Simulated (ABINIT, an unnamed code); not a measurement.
# TlBr (Pm-3m): Raman and infrared activity, part 2 of 3

Wanted: vibrational spectra of TlBr (Pm-3m) from linear and non-linear response.

ABINIT 10.8.3; DFT LDA, scalar-relativistic, plane waves, HGH norm-conserving pseudopotentials.

So far. Step 3 (Ground state): The cell stands at -1.6 GPa: the relaxation ran with a smoothed and higher cutoff and on another k mesh. Step 5 (Linear response at Γ): The acoustic modes at Γ come out as far as 1.1 cm⁻¹ from zero, where they should vanish, a small numerical error; the Born charges miss their sum rule by 0.0011 e, which is good. The relaxed cell has a = 3.805 Å (conventional setting).

## 6. Modes with the sum rule

anaddb reads the merged derivatives, imposes the acoustic sum rule and charge neutrality, and adds the LO-TO term along chosen directions.

anaddb.abi

```
ddb_filepath "gamma_DDB"
output_file "anaddb.abo"
outdata_prefix "anaddb"
asr 1
chneut 1
enunit 2
eivec 1
nph1l 1
qph1l 0.0 0.0 0.0 1.0
dieflag 1
nph2l 3
qph2l 
    1.0 0.0 0.0 0.0
    0.0 0.0 1.0 0.0
    1.0 1.0 1.0 0.0
nlflag 1
ramansr 1
alphon 1
prtmbm 1
```

mrgddb.in

```
gamma_DDB
merged
3
dfpt_gammao_DS2_DDB
dfpt_gammao_DS3_DDB
gso_DDB
```

Command:

```
mrgddb < mrgddb.in > mrgddb.log
OMP_NUM_THREADS=1 anaddb anaddb.abi > anaddb.log
```

anaddb.abo, the main output file:

```text
[banners, grids, parts of the stress and lines that vanish by symmetry left out]
-outvars_anaddb: echo values of input variables ----------------------

 Flags :
[...]
Dielectric Tensor and Effective Charges
[...]
Effective charge tensors after
[...]
1          1       -0.000000000       -0.000000000       -0.000000000
[...]
1          2       -0.000000000       -0.000000000       -0.000000000
[...]
1          3       -0.000000000       -0.000000000       -0.000000000
[...]
2          1       -0.000000000       -0.000000000       -0.000000000
[...]
2          2       -0.000000000       -0.000000000       -0.000000000
[...]
2          3       -0.000000000       -0.000000000       -0.000000000
[...]
Phonon wavevector (reduced coordinates) :  0.00000  0.00000  0.00000
 Phonon energies in Hartree :
[...]
Phonon energies in meV     :
-  0.000000E+00  0.000000E+00  0.000000E+00  3.538660E+00  3.538660E+00
-  3.538660E+00
 Phonon frequencies in cm-1    :
-  0.000000E+00  0.000000E+00  0.000000E+00  2.854122E+01  2.854122E+01
-  2.854122E+01
 Phonon frequencies in Thz     :
-  0.000000E+00  0.000000E+00  0.000000E+00  8.556441E-01  8.556441E-01
-  8.556441E-01
 Phonon energies in Kelvin  :
-  0.000000E+00  0.000000E+00  0.000000E+00  4.106444E+01  4.106444E+01
-  4.106444E+01
[...]
-  1  0.00000000E+00  0.00000000E+00  1.38912694E-03
-     0.00000000E+00  0.00000000E+00  0.00000000E+00
-  2  0.00000000E+00  0.00000000E+00  1.38911880E-03
-     0.00000000E+00  0.00000000E+00  0.00000000E+00
[...]
-  1  0.00000000E+00  1.38912694E-03  0.00000000E+00
-     0.00000000E+00  0.00000000E+00  0.00000000E+00
-  2  0.00000000E+00  1.38911880E-03  0.00000000E+00
-     0.00000000E+00  0.00000000E+00  0.00000000E+00
[...]
-  1  1.38912694E-03  0.00000000E+00  0.00000000E+00
-     0.00000000E+00  0.00000000E+00  0.00000000E+00
-  2  1.38911880E-03  0.00000000E+00  0.00000000E+00
-     0.00000000E+00  0.00000000E+00  0.00000000E+00
[...]
-  1  0.00000000E+00  0.00000000E+00  8.68562243E-04
-     0.00000000E+00  0.00000000E+00  0.00000000E+00
-  2  0.00000000E+00  0.00000000E+00 -2.22167423E-03
-     0.00000000E+00  0.00000000E+00  0.00000000E+00
[...]
-  1  0.00000000E+00  8.68562243E-04  0.00000000E+00
-     0.00000000E+00  0.00000000E+00  0.00000000E+00
-  2  0.00000000E+00 -2.22167423E-03  0.00000000E+00
-     0.00000000E+00  0.00000000E+00  0.00000000E+00
[...]
-  1  8.68562243E-04  0.00000000E+00  0.00000000E+00
-     0.00000000E+00  0.00000000E+00  0.00000000E+00
-  2 -2.22167423E-03  0.00000000E+00  0.00000000E+00
-     0.00000000E+00  0.00000000E+00  0.00000000E+00
[...]
-     1          0.000000     0.000000     0.000010     0.000010
-     2         -0.000000     0.000010    -0.000000     0.000010
-     3          0.000010    -0.000000    -0.000000     0.000010
-     4         -0.000000    -0.000000     3.044203     3.044203
-     5         -0.000000     3.044203     0.000000     3.044203
-     6          3.044203     0.000000     0.000000     3.044203
[...]
-   1     Real    0.0000E+00  0.0000E+00  0.0000E+00  0.0000E+00  0.0000E+00  0.0000E+00  0.0000E+00
[...]
-   2     Real    0.0000E+00  0.0000E+00  0.0000E+00  0.0000E+00  0.0000E+00  0.0000E+00  0.0000E+00
[...]
-   3     Real    0.0000E+00  0.0000E+00  0.0000E+00  0.0000E+00  0.0000E+00  0.0000E+00  0.0000E+00
[...]
-   4     Real    0.0000E+00  0.0000E+00  5.2732E-05  0.0000E+00  0.0000E+00  0.0000E+00  5.2732E-05
[...]
-   5     Real    0.0000E+00  5.2732E-05  0.0000E+00  0.0000E+00  0.0000E+00  0.0000E+00  5.2732E-05
[...]
-   6     Real    5.2732E-05  0.0000E+00  0.0000E+00  0.0000E+00  0.0000E+00  0.0000E+00  5.2732E-05
[...]
-         0.000000000       0.000000000       0.000000000
-         0.000000000       0.000000000       0.000000000
[...]
Phonon at Gamma, with non-analyticity in the
[...]
Phonon energies in Hartree :
[...]
Phonon energies in meV     :
-  0.000000E+00  0.000000E+00  0.000000E+00  3.538660E+00  3.538660E+00
-  1.366006E+01
 Phonon frequencies in cm-1    :
-  0.000000E+00  0.000000E+00  0.000000E+00  2.854122E+01  2.854122E+01
-  1.101758E+02
 Phonon frequencies in Thz     :
-  0.000000E+00  0.000000E+00  0.000000E+00  8.556441E-01  8.556441E-01
-  3.302988E+00
 Phonon energies in Kelvin  :
-  0.000000E+00  0.000000E+00  0.000000E+00  4.106444E+01  4.106444E+01
-  1.585184E+02
[...]
-  1  0.00000000E+00  0.00000000E+00  1.38912694E-03
[...]
-  2  0.00000000E+00  0.00000000E+00  1.38911880E-03
[...]
Phonon at Gamma, with non-analyticity in the
[...]
Phonon energies in Hartree :
[...]
Phonon energies in meV     :
-  0.000000E+00  0.000000E+00  0.000000E+00  3.538660E+00  3.538660E+00
-  1.366006E+01
 Phonon frequencies in cm-1    :
-  0.000000E+00  0.000000E+00  0.000000E+00  2.854122E+01  2.854122E+01
-  1.101758E+02
 Phonon frequencies in Thz     :
-  0.000000E+00  0.000000E+00  0.000000E+00  8.556441E-01  8.556441E-01
-  3.302988E+00
 Phonon energies in Kelvin  :
-  0.000000E+00  0.000000E+00  0.000000E+00  4.106444E+01  4.106444E+01
-  1.585184E+02
[...]
Phonon at Gamma, with non-analyticity in the
[...]
Phonon energies in Hartree :
[...]
Phonon energies in meV     :
-  0.000000E+00  0.000000E+00  0.000000E+00  3.538660E+00  3.538660E+00
-  1.366006E+01
 Phonon frequencies in cm-1    :
-  0.000000E+00  0.000000E+00  0.000000E+00  2.854122E+01  2.854122E+01
-  1.101758E+02
 Phonon frequencies in Thz     :
-  0.000000E+00  0.000000E+00  0.000000E+00  8.556441E-01  8.556441E-01
-  3.302988E+00
 Phonon energies in Kelvin  :
-  0.000000E+00  0.000000E+00  0.000000E+00  4.106444E+01  4.106444E+01
-  1.585184E+02
[...]
-  1  9.42848878E-06 -1.38882138E-03 -2.75303919E-05
[...]
-  2  9.42586902E-06 -1.38881580E-03 -2.75327950E-05
[...]
-  1  1.38907761E-03  9.29041779E-06  6.97941164E-06
[...]
-  2  1.38907203E-03  9.29292495E-06  6.98193234E-06
[...]
-  1  8.81858888E-05  5.65306450E-04 -6.53492339E-04
[...]
-  2 -2.25568540E-04 -1.44598362E-03  1.67155216E-03
[...]
-  1  7.03673809E-04 -4.28208124E-04 -2.75465684E-04
[...]
-  2 -1.79991012E-03  1.09530315E-03  7.04606973E-04
[...]
-         0.000000000       0.000000000       0.000000000
-         0.000000000       0.000000000       0.000000000
[...]
-         0.000000000       0.000000000       0.000000000
-         0.000000000       0.000000000       0.000000000
-         0.000000000       0.000000000       0.000000000
[...]
-         0.000000000       0.000000000       0.000000000
-         0.000000000       0.000000000       0.000000000
-         0.000000000       0.000000000       0.000000000
[...]
Direction                     Dielectric constant
[...]
0.00000   0.00000   1.00000    112.94453120
   1.00000   1.00000   1.00000    112.94453118
-
```

Read from the output:

```
highest optical zone-centre mode (no LO-TO term) : 28.54 cm⁻¹
lowest optical zone-centre mode                  : 28.54 cm⁻¹
mean static dielectric constant                  : 112.9
highest mode moved by the LO-TO term             : 110.2 cm⁻¹
```

No LO-TO term; unit eigenvectors of the mass-weighted matrix, from anaddb's displacements. The modes at Γ (shares of kinetic energy by element, %):

```tsv
mode	frequency (cm⁻¹)	symmetry	Tl %	Br %
1	0.0	acoustic	72	28
2	0.0	acoustic	72	28
3	0.0	acoustic	72	28
4	28.5	T1u	28	72
5	28.5	T1u	28	72
6	28.5	T1u	28	72
```

Displacements in mode 4 (28.5 cm⁻¹), the largest set to 1:
```
Tl1  0.00  0.00  0.39
Br2  0.00  0.00 -1.00
```

Trace of the oscillator strength, degenerate modes summed. Lines of the infrared spectrum (strongest = 100):

```tsv
position (cm⁻¹)	lines merged	IR intensity, relative
28	3	100
```

Static dielectric tensor (ions relaxed, fixed cell):

```
112.9   0.0   0.0
  0.0 112.9   0.0
  0.0   0.0 112.9
```

The rule moves no optical mode by more than 0.1 cm⁻¹.

## 7. Sum rules set otherwise (asr 0)

Without the rule the raw error of the acoustic modes shows.

Changes to anaddb.abi since step 6:

```diff
@@ -3,4 +3,4 @@
 outdata_prefix "anaddb"
-asr 1
-chneut 1
+asr 0
+chneut 0
 enunit 2
```

mrgddb.in is that of step 6.

anaddb.abo, the main output file:

```text
[banners, grids, parts of the stress and lines that vanish by symmetry left out]
-outvars_anaddb: echo values of input variables ----------------------

 Flags :
[...]
Dielectric Tensor and Effective Charges
[...]
Effective charge tensors after
[...]
1          1       -0.000000000       -0.000000000       -0.000000000
[...]
1          2       -0.000000000       -0.000000000       -0.000000000
[...]
1          3       -0.000000000       -0.000000000       -0.000000000
[...]
2          1       -0.000000000       -0.000000000       -0.000000000
[...]
2          2       -0.000000000       -0.000000000       -0.000000000
[...]
2          3       -0.000000000       -0.000000000       -0.000000000
[...]
Phonon wavevector (reduced coordinates) :  0.00000  0.00000  0.00000
 Phonon energies in Hartree :
[...]
Phonon energies in meV     :
-  1.355471E-01  1.355471E-01  1.355471E-01  3.545224E+00  3.545224E+00
-  3.545224E+00
 Phonon frequencies in cm-1    :
-  1.093261E+00  1.093261E+00  1.093261E+00  2.859416E+01  2.859416E+01
-  2.859416E+01
 Phonon frequencies in Thz     :
-  3.277515E-02  3.277515E-02  3.277515E-02  8.572313E-01  8.572313E-01
-  8.572313E-01
 Phonon energies in Kelvin  :
-  1.572959E+00  1.572959E+00  1.572959E+00  4.114061E+01  4.114061E+01
-  4.114061E+01
[...]
-  1  0.00000000E+00  0.00000000E+00  1.39111221E-03
-     0.00000000E+00  0.00000000E+00  0.00000000E+00
-  2  0.00000000E+00  0.00000000E+00  1.38402779E-03
-     0.00000000E+00  0.00000000E+00  0.00000000E+00
[...]
-  1  0.00000000E+00  1.39111221E-03  0.00000000E+00
-     0.00000000E+00  0.00000000E+00  0.00000000E+00
-  2  0.00000000E+00  1.38402779E-03  0.00000000E+00
-     0.00000000E+00  0.00000000E+00  0.00000000E+00
[...]
-  1  1.39111221E-03  0.00000000E+00  0.00000000E+00
-     0.00000000E+00  0.00000000E+00  0.00000000E+00
-  2  1.38402779E-03  0.00000000E+00  0.00000000E+00
-     0.00000000E+00  0.00000000E+00  0.00000000E+00
[...]
-  1  0.00000000E+00  0.00000000E+00  8.65379029E-04
-     0.00000000E+00  0.00000000E+00  0.00000000E+00
-  2  0.00000000E+00  0.00000000E+00 -2.22484933E-03
-     0.00000000E+00  0.00000000E+00  0.00000000E+00
[...]
-  1  0.00000000E+00 -8.65379029E-04  0.00000000E+00
-     0.00000000E+00  0.00000000E+00  0.00000000E+00
-  2  0.00000000E+00  2.22484933E-03  0.00000000E+00
-     0.00000000E+00  0.00000000E+00  0.00000000E+00
[...]
-  1  8.65379029E-04  0.00000000E+00  0.00000000E+00
-     0.00000000E+00  0.00000000E+00  0.00000000E+00
-  2 -2.22484933E-03  0.00000000E+00  0.00000000E+00
-     0.00000000E+00  0.00000000E+00  0.00000000E+00
[...]
-     1          0.000000     0.000000     0.009237     0.009237
-     2         -0.000000     0.009237    -0.000000     0.009237
-     3          0.009237     0.000000     0.000000     0.009237
-     4         -0.000000    -0.000000     3.041594     3.041594
-     5          0.000000    -3.041594    -0.000000     3.041594
-     6          3.041594     0.000000     0.000000     3.041594
[...]
-   1     Real    0.0000E+00  0.0000E+00  3.2852E-10  0.0000E+00  0.0000E+00  0.0000E+00  3.2852E-10
[...]
-   2     Real    0.0000E+00  3.2852E-10  0.0000E+00  0.0000E+00  0.0000E+00  0.0000E+00  3.2852E-10
[...]
-   3     Real    3.2852E-10  0.0000E+00  0.0000E+00  0.0000E+00  0.0000E+00  0.0000E+00  3.2852E-10
[...]
-   4     Real    0.0000E+00  0.0000E+00  5.2722E-05  0.0000E+00  0.0000E+00  0.0000E+00  5.2722E-05
[...]
-   5     Real    0.0000E+00  5.2722E-05  0.0000E+00  0.0000E+00  0.0000E+00  0.0000E+00  5.2722E-05
[...]
-   6     Real    5.2722E-05  0.0000E+00  0.0000E+00  0.0000E+00  0.0000E+00  0.0000E+00  5.2722E-05
[...]
-         0.000000000       0.000000000       0.000000000
-         0.000000000       0.000000000       0.000000000
[...]
Phonon at Gamma, with non-analyticity in the
[...]
Phonon energies in Hartree :
[...]
Phonon energies in meV     :
-  1.355471E-01  1.355471E-01  1.358159E-01  3.545224E+00  3.545224E+00
-  1.366050E+01
 Phonon frequencies in cm-1    :
-  1.093261E+00  1.093261E+00  1.095429E+00  2.859416E+01  2.859416E+01
-  1.101793E+02
 Phonon frequencies in Thz     :
-  3.277515E-02  3.277515E-02  3.284015E-02  8.572313E-01  8.572313E-01
-  3.303093E+00
 Phonon energies in Kelvin  :
-  1.572959E+00  1.572959E+00  1.576079E+00  4.114061E+01  4.114061E+01
-  1.585235E+02
[...]
-  1  0.00000000E+00  0.00000000E+00  1.39111221E-03
[...]
-  2  0.00000000E+00  0.00000000E+00  1.38402779E-03
[...]
Phonon at Gamma, with non-analyticity in the
[...]
Phonon energies in Hartree :
[...]
Phonon energies in meV     :
-  1.355471E-01  1.355471E-01  1.358159E-01  3.545224E+00  3.545224E+00
-  1.366050E+01
 Phonon frequencies in cm-1    :
-  1.093261E+00  1.093261E+00  1.095429E+00  2.859416E+01  2.859416E+01
-  1.101793E+02
 Phonon frequencies in Thz     :
-  3.277515E-02  3.277515E-02  3.284014E-02  8.572313E-01  8.572313E-01
-  3.303093E+00
 Phonon energies in Kelvin  :
-  1.572959E+00  1.572959E+00  1.576078E+00  4.114061E+01  4.114061E+01
-  1.585235E+02
[...]
Phonon at Gamma, with non-analyticity in the
[...]
Phonon energies in Hartree :
[...]
Phonon energies in meV     :
-  1.355471E-01  1.355471E-01  1.358159E-01  3.545224E+00  3.545224E+00
-  1.366050E+01
 Phonon frequencies in cm-1    :
-  1.093261E+00  1.093261E+00  1.095429E+00  2.859416E+01  2.859416E+01
-  1.101793E+02
 Phonon frequencies in Thz     :
-  3.277515E-02  3.277515E-02  3.284015E-02  8.572313E-01  8.572313E-01
-  3.303093E+00
 Phonon energies in Kelvin  :
-  1.572959E+00  1.572959E+00  1.576078E+00  4.114061E+01  4.114061E+01
-  1.585235E+02
[...]
-  1  1.12747032E-03 -6.82785784E-04 -4.44755475E-04
[...]
-  2  1.12172841E-03 -6.79308731E-04 -4.42490622E-04
[...]
-  1  8.02028322E-04  8.01983595E-04  8.01968687E-04
[...]
-  2  8.02092039E-04  8.02047539E-04  8.02032707E-04
[...]
-  1  8.78606007E-05  5.63235919E-04 -6.51096520E-04
[...]
-  2 -2.25885527E-04 -1.44805341E-03  1.67393894E-03
[...]
-  1  7.01095160E-04 -4.26637092E-04 -2.74458068E-04
[...]
-  2 -1.80248312E-03  1.09686417E-03  7.05618957E-04
[...]
-         0.000000000       0.000000000       0.000000000
-         0.000000000       0.000000000       0.000000000
[...]
-         0.000000000       0.000000000       0.000000000
-         0.000000000       0.000000000       0.000000000
-         0.000000000       0.000000000       0.000000000
[...]
-         0.000000000       0.000000000       0.000000000
-         0.000000000       0.000000000       0.000000000
-         0.000000000       0.000000000       0.000000000
[...]
Direction                     Dielectric constant
[...]
0.00000   0.00000   1.00000    112.53386045
   1.00000   1.00000   1.00000    112.53386043
-
```

This step gave:

| Quantity | Value |
| --- | --- |
| highest optical zone-centre mode (no LO-TO term) | 28.59 cm⁻¹ |
| lowest optical zone-centre mode | 28.59 cm⁻¹ |
| mean static dielectric constant | 112.5 |

Zone-centre frequencies as printed; negative means imaginary. Modes:

```tsv
mode	frequency (cm⁻¹)
1	1.09
2	1.09
3	1.09
4	28.59
5	28.59
6	28.59
```

(Part 2 of 3 ends here.)

[Host names and launcher messages were left out of these logs when they were recorded.]

[Logs are printed without paths, hosts, clocks, repeated set-up lines and the standing remarks that a program may print on its own settings, such as how far it seeks lower states.]

[Hosts, paths, dates, database ids (printed as entryN), source tags and the programs' standing remarks are cut or masked in the printed files.]
